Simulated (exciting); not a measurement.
Consider Li2HfO3, space group C2/m.

```xyz
6
Lattice="4.8206 -2.0964 0.0000 4.8206 2.0964 0.0000 -0.0692 0.0000 3.2072" Properties=species:S:1:pos:R:3 pbc="T T T"
Hf    0.0000    0.0000    0.0000
O     1.3169    0.0000    1.6335
O     4.8206    0.0000    0.0000
O     8.2552    0.0000    1.5737
Li    3.2759    0.0000    1.5805
Li    6.2962    0.0000    1.6267
```

Absorber: atom 2, with 1 Li at 1.96 Å, 2 Hf at 2.10 Å and 2 Li at 2.10 Å (distorted trigonal bipyramidal, site symmetry m). Method: exciting, all-electron LAPW+lo, LDA, exchange and screened direct term (singlet BSE), 3×3×4 shifted k points, 29 conduction bands, |G+q| up to 3 bohr⁻¹, full RPA screening with nempty = 54, Lorentzian half width 0.45 eV.

**Question.** What does the O K spectrum look like, and is there a bound core exciton?

Bound core exciton? Yes on this mesh: the first bright state (over 5 % of the brightest) lies at -0.95 eV from the Kohn–Sham onset and at -1.32 eV from the lowest bare transition of its own mesh. Maxima (height): -0.6 eV (1.00), 4.2 eV (0.73), 5.9 eV (0.47) and 8.8 eV (0.54).

Energy from the Kohn–Sham onset, core level to the lowest empty state found on the meshes used; Im ε in relative units:

| E (eV) | Im ε |
| --- | --- |
| -4.5 | 0.02 |
| -4.0 | 0.03 |
| -3.5 | 0.04 |
| -3.0 | 0.05 |
| -2.5 | 0.08 |
| -2.0 | 0.14 |
| -1.5 | 0.30 |
| -1.0 | 0.74 |
| -0.5 | 0.97 |
| 0.0 | 0.55 |
| 0.5 | 0.39 |
| 1.0 | 0.31 |
| 1.5 | 0.31 |
| 2.0 | 0.31 |
| 2.5 | 0.34 |
| 3.0 | 0.33 |
| 3.5 | 0.46 |
| 4.0 | 0.68 |
| 4.5 | 0.69 |
| 5.0 | 0.52 |
| 5.5 | 0.45 |
| 6.0 | 0.47 |
| 6.5 | 0.44 |
| 7.0 | 0.41 |
| 7.5 | 0.45 |
| 8.0 | 0.48 |
| 8.5 | 0.54 |
| 9.0 | 0.52 |
| 9.5 | 0.41 |
| 10.0 | 0.31 |
| 10.5 | 0.24 |
| 11.0 | 0.18 |
| 11.5 | 0.17 |
| 12.0 | 0.18 |
| 12.5 | 0.16 |
| 13.0 | 0.13 |
| 13.5 | 0.11 |
| 14.0 | 0.09 |
| 14.5 | 0.09 |
| 15.0 | 0.10 |
| 15.5 | 0.10 |
| 16.0 | 0.10 |
| 16.5 | 0.08 |
| 17.0 | 0.07 |
| 17.5 | 0.08 |
| 18.0 | 0.10 |
| 18.5 | 0.09 |
| 19.0 | 0.11 |
| 19.5 | 0.11 |
| 20.0 | 0.10 |
| 20.5 | 0.09 |
| 21.0 | 0.08 |
| 21.5 | 0.08 |

Binding energies aren't converged on 36 k points, and fine structure above the first lines is partly noise of the mesh. The kernel cutoff is low for a compact core orbital, so the effect of exchange is a lower bound. The zero comes from the unshifted 4×4×4 ground-state mesh; it is exact only where the band minimum lies on that mesh. The Kohn–Sham onset, 503 eV, is no photon energy: the scale needs a rigid shift. No quasiparticle correction widens the gap or stretches the bands. Vibrations and energy-dependent lifetimes are left out. The structure is a Materials Project entry, computed there, and may be a hypothetical form.

Wall times in the study that this comes from, which may hold more runs than are used here (exciting, LDA, LAPW, Li2HfO3, 6 atoms), on shared hosts:

| run | k-mesh | empty bands | hardware | runs | wall time |
| --- | --- | --- | --- | --- | --- |
| SCF | 4×4×4 | – | 4 MPI ranks of Arm Neoverse V1 | 2 | 96 s to 1.8 min each |
| core-level BSE | 3×3×4 | 29 | 4 MPI ranks of Arm Neoverse V1 | 1 | 16 min |
| core-level BSE, from stored matrix elements | 3×3×4 | 29 | 4 MPI ranks of Arm Neoverse V1 | 1 | 7.9 min |
| independent-particle core spectrum, from stored matrix elements | 3×3×4 | 29 | 4 threads of Arm Neoverse V1 | 1 | 3 s |
| core-level BSE without the direct term, from stored matrix elements | 3×3×4 | 29 | 4 threads of Arm Neoverse V1 | 1 | 7.5 s |
| core-level BSE without exchange, from stored matrix elements | 3×3×4 | 29 | 4 threads of Arm Neoverse V1 | 1 | 7.5 s |
| SCF (altered settings) | 4×4×4 | – | 4 MPI ranks of Arm Neoverse V1 | 1 | 81 s |
| core-level BSE (altered settings) | 3×3×4 | 29 | 4 MPI ranks of Arm Neoverse V1 | 1 | 7.6 min |

Each time is that of one step. Some steps read the files of earlier runs, which need not all be listed here.

[Banner, clock and machine lines of the logs are left out without a mark of their own.]

[Logs are printed without paths, hosts, clocks, repeated set-up lines and the standing remarks that a program may print on its own settings, such as how far it seeks lower states.]

[Hosts, paths, dates, database ids (printed as entryN), source tags and the programs' standing remarks are cut or masked in the printed files.]
